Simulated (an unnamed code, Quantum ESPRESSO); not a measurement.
# TaC (Fm-3m): electron–phonon coupling with Quantum ESPRESSO, part 4 of 5

Each step names its level of theory.

So far, highest frequency, solved or plainly interpolated (cm⁻¹): step 4 (second program, linear response: Fermi–Dirac smearing of 0.1 eV) 644; step 5 (matrix elements on the k mesh: PseudoDojo files, cutoff 1115.67 eV, Fermi–Dirac …, PBE PseudoDojo norm-conserving) 674. The relaxed cell has a = 4.476 Å (conventional setting).

### Step 6. Ground state with pw.x

ph.x needs a tightly converged ground state on the same k mesh; the cell is that of the step before.

This step: DFT PBE, scalar-relativistic, plane waves, PseudoDojo norm-conserving pseudopotentials (Quantum ESPRESSO 7.5).

File pw.in:

```
 &control
    calculation='scf',
    prefix='x',
    outdir='./tmp',
    pseudo_dir='./pseudo',
    tprnfor=.true.,
    tstress=.true.,
 /
 &system
    ibrav=0,
    nat=2,
    ntyp=2,
    ecutwfc=82.0,
    ecutrho=328.0,
    occupations='smearing',
    smearing='fd',
    degauss=0.00734986,
    nbnd=18,
 /
 &electrons
    conv_thr=1.0d-11,
    mixing_beta=0.5,
 /
ATOMIC_SPECIES
 Ta    180.9479  Ta.upf
 C      12.0110  C.upf
CELL_PARAMETERS angstrom
     0.000000000    2.237815973    2.237815973
     2.237815973    0.000000000    2.237815973
     2.237815973    2.237815973    0.000000000
ATOMIC_POSITIONS crystal
 Ta     0.000000000   0.000000000   0.000000000
 C      0.500000000   0.500000000   0.500000000
K_POINTS automatic
 8 8 8 0 0 0
```

Launch:

```bash
OMP_NUM_THREADS=1 mpirun -n 4 pw.x -nk 4 -in pw.in > pw.x.log
```

What it wrote:

```text
[banner, memory and clock lines left out]
Program PWSCF v.7.5

     Message from routine setup:
     using ibrav=0 with symmetry is DISCOURAGED, use correct ibrav instead

     G-vector sticks info

     bravais-lattice index     =            0
     lattice parameter (alat)  =       5.9805  a.u.
     unit-cell volume          =     151.2515 (a.u.)^3
     number of atoms/cell      =            2
     number of atomic types    =            2
     number of electrons       =        17.00
     number of Kohn-Sham states=           18
     kinetic-energy cutoff     =      82.0000  Ry
     charge density cutoff     =     328.0000  Ry
     scf convergence threshold =      1.0E-11
     mixing beta               =       0.5000
     number of iterations used =            8  plain     mixing
     Exchange-correlation= PBE
                           (   1   4   3   4   0   0   0)

     celldm(1)=   5.980510  celldm(2)=   0.000000  celldm(3)=   0.000000
     celldm(4)=   0.000000  celldm(5)=   0.000000  celldm(6)=   0.000000

     crystal axes: (cart. coord. in units of alat)
               a(1) = (   0.000000   0.707107   0.707107 )
               a(2) = (   0.707107   0.000000   0.707107 )
               a(3) = (   0.707107   0.707107   0.000000 )

     reciprocal axes: (cart. coord. in units 2 pi/alat)
               b(1) = ( -0.707107  0.707107  0.707107 )
               b(2) = (  0.707107 -0.707107  0.707107 )
               b(3) = (  0.707107  0.707107 -0.707107 )

     PseudoPot. # 1 for Ta read from file:
     ./pseudo/Ta.upf
     Pseudo is Norm-conserving + core correction, Zval = 13.0
     Using radial grid of 1450 points,  8 beta functions with:
                l(1) =   0
                l(2) =   0
                l(3) =   1
                l(4) =   1
                l(5) =   2
                l(6) =   2
                l(7) =   3
                l(8) =   3

     PseudoPot. # 2 for C  read from file:
     ./pseudo/C.upf
     Pseudo is Norm-conserving + core correction, Zval =  4.0
     Using radial grid of 1248 points,  4 beta functions with:
                l(1) =   0
                l(2) =   0
                l(3) =   1
                l(4) =   1

     atomic species   valence    mass     pseudopotential
     Ta               13.00   180.94790     Ta( 1.00)
     C                 4.00    12.01100     C ( 1.00)

     48 Sym. Ops., with inversion, found

   Cartesian axes

     site n.     atom                  positions (alat units)
         1        Ta     tau(   1) = (   0.0000000   0.0000000   0.0000000  )
         2        C      tau(   2) = (   0.7071068   0.7071068   0.7071068  )

     number of k points=    29  Fermi-Dirac smearing, width (Ry)=  0.0073
                       cart. coord. in units 2pi/alat
        k(    1) = (   0.0000000   0.0000000   0.0000000), wk =   0.0039062
        k(    2) = (   0.0883883   0.0883883  -0.0883883), wk =   0.0312500
        k(    3) = (   0.1767767   0.1767767  -0.1767767), wk =   0.0312500
        k(    4) = (   0.2651650   0.2651650  -0.2651650), wk =   0.0312500
        k(    5) = (  -0.3535534  -0.3535534   0.3535534), wk =   0.0156250
        k(    6) = (   0.1767767   0.0000000   0.0000000), wk =   0.0234375
        k(    7) = (   0.2651650   0.0883883  -0.0883883), wk =   0.0937500
        k(    8) = (   0.3535534   0.1767767  -0.1767767), wk =   0.0937500
        k(    9) = (  -0.2651650  -0.4419417   0.4419417), wk =   0.0937500
        k(   10) = (  -0.1767767  -0.3535534   0.3535534), wk =   0.0937500
        k(   11) = (  -0.0883883  -0.2651650   0.2651650), wk =   0.0937500
        k(   12) = (   0.0000000  -0.1767767   0.1767767), wk =   0.0468750
        k(   13) = (   0.3535534   0.0000000   0.0000000), wk =   0.0234375
        k(   14) = (   0.4419417   0.0883883  -0.0883883), wk =   0.0937500
        k(   15) = (  -0.1767767  -0.5303301   0.5303301), wk =   0.0937500
        k(   16) = (  -0.0883883  -0.4419417   0.4419417), wk =   0.0937500
[...]
k(   22) = (   0.3535534   0.1767767   0.0000000), wk =   0.0937500
        k(   23) = (  -0.2651650  -0.4419417   0.6187184), wk =   0.1875000
        k(   24) = (  -0.1767767  -0.3535534   0.5303301), wk =   0.0937500
        k(   25) = (  -0.1767767  -0.5303301   0.7071068), wk =   0.0937500
        k(   26) = (  -0.0883883  -0.4419417   0.6187184), wk =   0.1875000
        k(   27) = (   0.0000000  -0.3535534   0.5303301), wk =   0.0937500
        k(   28) = (  -0.7071068   0.1767767  -0.0000000), wk =   0.0468750
        k(   29) = (  -0.7071068   0.3535534   0.0000000), wk =   0.0234375

     Dense  grid:    15089 G-vectors     FFT dimensions: (  36,  36,  36)

     Initial potential from superposition of free atoms

     starting charge      16.9990, renormalised to      17.0000
     Starting wfcs are   14 randomized atomic wfcs +    4 random wfcs

     Self-consistent Calculation

     iteration #  1     ecut=    82.00 Ry     beta= 0.50
     Davidson diagonalization with overlap
     ethr =  1.00E-02,  avg # of iterations =  4.7

     total energy              =    -142.13838511 Ry
     estimated scf accuracy    <       0.56285767 Ry

     iteration #  2     ecut=    82.00 Ry     beta= 0.50
     Davidson diagonalization with overlap
     ethr =  3.31E-03,  avg # of iterations =  2.0

     total energy              =    -142.30217176 Ry
     estimated scf accuracy    <       0.21709316 Ry

     iteration #  3     ecut=    82.00 Ry     beta= 0.50
     Davidson diagonalization with overlap
     ethr =  1.28E-03,  avg # of iterations =  1.2

     total energy              =    -142.34325580 Ry
     estimated scf accuracy    <       0.00237881 Ry

     iteration #  4     ecut=    82.00 Ry     beta= 0.50
     Davidson diagonalization with overlap
     ethr =  1.40E-05,  avg # of iterations =  3.0

     total energy              =    -142.34366763 Ry
     estimated scf accuracy    <       0.00021836 Ry

     iteration #  5     ecut=    82.00 Ry     beta= 0.50
     Davidson diagonalization with overlap
     ethr =  1.28E-06,  avg # of iterations =  2.3

     total energy              =    -142.34367306 Ry
     estimated scf accuracy    <       0.00005060 Ry

     iteration #  6     ecut=    82.00 Ry     beta= 0.50
     Davidson diagonalization with overlap
     ethr =  2.98E-07,  avg # of iterations =  1.0

     total energy              =    -142.34366362 Ry
     estimated scf accuracy    <       0.00002736 Ry

     iteration #  7     ecut=    82.00 Ry     beta= 0.50
     Davidson diagonalization with overlap
     ethr =  1.61E-07,  avg # of iterations =  1.1

     total energy              =    -142.34366262 Ry
     estimated scf accuracy    <       0.00000380 Ry

     iteration #  8     ecut=    82.00 Ry     beta= 0.50
     Davidson diagonalization with overlap
     ethr =  2.24E-08,  avg # of iterations =  1.7

     total energy              =    -142.34366311 Ry
     estimated scf accuracy    <       0.00000008 Ry

     iteration #  9     ecut=    82.00 Ry     beta= 0.50
     Davidson diagonalization with overlap
     ethr =  4.54E-10,  avg # of iterations =  1.7

     total energy              =    -142.34366311 Ry
     estimated scf accuracy    <       0.00000001 Ry

     iteration # 10     ecut=    82.00 Ry     beta= 0.50
     Davidson diagonalization with overlap
     ethr =  7.40E-11,  avg # of iterations =  1.9

     total energy              =    -142.34366311 Ry
     estimated scf accuracy    <          2.1E-09 Ry

     iteration # 11     ecut=    82.00 Ry     beta= 0.50
     Davidson diagonalization with overlap
     ethr =  1.24E-11,  avg # of iterations =  1.1

     total energy              =    -142.34366311 Ry
     estimated scf accuracy    <          5.6E-11 Ry

     iteration # 12     ecut=    82.00 Ry     beta= 0.50
     Davidson diagonalization with overlap
     ethr =  3.31E-13,  avg # of iterations =  2.0

     End of self-consistent calculation

          k = 0.0000 0.0000 0.0000 (  1917 PWs)   bands (ev):

   -49.2640 -15.5030 -15.5030 -15.5030   4.8828  18.2963  18.2963  18.2963
    19.0890  19.0890  19.0890  20.2473  20.2473  25.9694  29.4029  43.2449
    43.2449  43.2449

          k = 0.0884 0.0884-0.0884 (  1889 PWs)   bands (ev):

   -49.2577 -15.6074 -15.5136 -15.5136   5.3056  16.6571  17.1577  17.1577
    18.9454  18.9454  19.8754  22.3791  22.3791  26.7596  30.4351  39.6691
    40.9860  40.9860

          k = 0.1768 0.1768-0.1768 (  1898 PWs)   bands (ev):

   -49.2425 -15.8516 -15.5391 -15.5391   6.4529  14.4045  15.5460  15.5460
    20.0247  20.0247  20.5901  25.2702  25.2702  27.9775  32.2430  36.9914
    37.0591  37.0591

          k = 0.2652 0.2652-0.2652 (  1901 PWs)   bands (ev):

   -49.2272 -16.0859 -15.5643 -15.5643   8.0175  12.2980  14.5279  14.5279
    21.4707  21.4707  21.7815  26.8699  27.9563  27.9563  33.0153  33.5085
    33.5085  39.2824

          k =-0.3536-0.3536 0.3536 (  1892 PWs)   bands (ev):

   -49.2209 -16.1802 -15.5747 -15.5747   9.2185  10.9526  14.1827  14.1827
    22.2666  22.2666  23.2199  24.8816  29.3723  29.3723  31.7467  31.7467
    33.7147  42.4365

          k = 0.1768 0.0000 0.0000 (  1900 PWs)   bands (ev):

   -49.2556 -15.6000 -15.5380 -15.5380   5.4264  15.9466  17.4687  17.4687
    17.6480  20.4870  20.6683  20.6683  23.1627  27.2885  30.7769  39.6415
    39.6415  40.9797

          k = 0.2652 0.0884-0.0884 (  1910 PWs)   bands (ev):

   -49.2434 -15.7807 -15.5732 -15.5596   6.2630  14.3744  15.9356  16.5161
    18.3551  20.6984  21.4628  23.0563  25.0920  28.7819  32.4756  35.9894
    36.9971  39.6335

          k = 0.3536 0.1768-0.1768 (  1898 PWs)   bands (ev):

   -49.2281 -16.0054 -15.5985 -15.5964   7.5435  12.8578  14.7489  15.3016
    19.4912  21.8909  22.3940  25.6230  26.9444  29.0772  32.4573  34.1862
    34.6672  39.6368

          k =-0.2652-0.4419 0.4419 (  1898 PWs)   bands (ev):

[...]
33.6149  41.8046

          k =-0.1768-0.3536 0.3536 (  1903 PWs)   bands (ev):

[...]
33.5915  41.1316

          k =-0.0884-0.2652 0.2652 (  1902 PWs)   bands (ev):

[...]
36.9709  38.8730

          k = 0.0000-0.1768 0.1768 (  1907 PWs)   bands (ev):

[...]
39.2731  41.2906

          k = 0.3536 0.0000 0.0000 (  1924 PWs)   bands (ev):

[...]
36.4702  36.4702

          k = 0.4419 0.0884-0.0884 (  1904 PWs)   bands (ev):

[...]
35.2006  38.1825

          k =-0.1768-0.5303 0.5303 (  1891 PWs)   bands (ev):

[...]
34.6059  40.5953

          k =-0.0884-0.4419 0.4419 (  1889 PWs)   bands (ev):

[...]
35.3085  39.9969

          k = 0.0000-0.3536 0.3536 (  1915 PWs)   bands (ev):

[...]
k = 0.5303-0.0000 0.0000 (  1908 PWs)   bands (ev):

[...]
k =-0.0884-0.6187 0.6187 (  1891 PWs)   bands (ev):

[...]
k = 0.0000-0.5303 0.5303 (  1890 PWs)   bands (ev):

[...]
k =-0.7071 0.0000 0.0000 (  1868 PWs)   bands (ev):

[...]
k = 0.3536 0.1768 0.0000 (  1903 PWs)   bands (ev):

[...]
37.3132  38.0749

          k =-0.2652-0.4419 0.6187 (  1899 PWs)   bands (ev):

[...]
35.4922  40.0821

          k =-0.1768-0.3536 0.5303 (  1894 PWs)   bands (ev):

[...]
34.0407  41.1885

          k =-0.1768-0.5303 0.7071 (  1876 PWs)   bands (ev):

[...]
36.2560  39.1047

          k =-0.0884-0.4419 0.6187 (  1890 PWs)   bands (ev):

   -49.2086 -16.0055 -15.8523 -15.7020   7.8481  13.6276  14.6718  15.2761
    19.8438  22.1868  23.5061  25.1297  26.3708  30.5009  31.6279  33.6122
    35.8865  40.0631

          k = 0.0000-0.3536 0.5303 (  1887 PWs)   bands (ev):

   -49.2107 -15.9785 -15.8813 -15.6636   8.1188  12.9898  14.6424  14.9801
    21.0675  21.2592  23.4531  24.8170  27.3642  30.9125  32.0645  32.3302
    36.1279  39.0324

          k =-0.7071 0.1768-0.0000 (  1890 PWs)   bands (ev):

   -49.2065 -16.0531 -15.7946 -15.7447   7.3582  14.8137  14.8217  15.8224
    18.9434  23.0476  23.6201  23.6359  26.2168  29.0402  31.5148  35.2702
    37.1075  39.4299

          k =-0.7071 0.3536 0.0000 (  1888 PWs)   bands (ev):

   -49.2065 -15.9250 -15.9250 -15.7496   7.8389  14.3512  14.6372  14.6372
    21.1761  21.1761  23.6260  24.4624  25.8295  31.9054  32.8137  32.8137
    35.6152  39.6983

     the Fermi energy is    19.6854 ev

!    total energy              =    -142.34366311 Ry
     estimated scf accuracy    <          3.7E-12 Ry
     smearing contrib. (-TS)   =      -0.00162761 Ry
     internal energy E=F+TS    =    -142.34203550 Ry

     The total energy is F=E-TS. E is the sum of the following terms:
     one-electron contribution =      -9.31023072 Ry
     hartree contribution      =      14.60292822 Ry
     xc contribution           =     -33.94784558 Ry
     ewald contribution        =    -113.68688742 Ry

     convergence has been achieved in  12 iterations

     Forces acting on atoms (cartesian axes, Ry/au):

     atom    1 type  1   force =    -0.00000000    0.00000000    0.00000000
     atom    2 type  2   force =    -0.00000000   -0.00000000    0.00000000

     Total force =     0.000000     Total SCF correction =     0.000000

     Computing stress (Cartesian axis) and pressure

          total   stress  (Ry/bohr**3)                   (kbar)     P=       -1.33
  -0.00000904   0.00000000  -0.00000000           -1.33        0.00       -0.00
   0.00000000  -0.00000904  -0.00000000            0.00       -1.33       -0.00
  -0.00000000  -0.00000000  -0.00000904           -0.00       -0.00       -1.33

     XML data file, charge density, pseudopotentials, collected wavefunctions
```

This step gave:

| Quantity | Value |
| --- | --- |
| pressure | -0.133 GPa |

With these potentials, mesh and smearing the cell is at -0.13 GPa.

(Part 4 of 5 ends here.)

[Logs are printed without paths, hosts, clocks, repeated set-up lines and the standing remarks that a program may print on its own settings, such as how far it seeks lower states.]

[Hosts, paths, dates, database ids (printed as entryN), source tags and the programs' standing remarks are cut or masked in the printed files.]
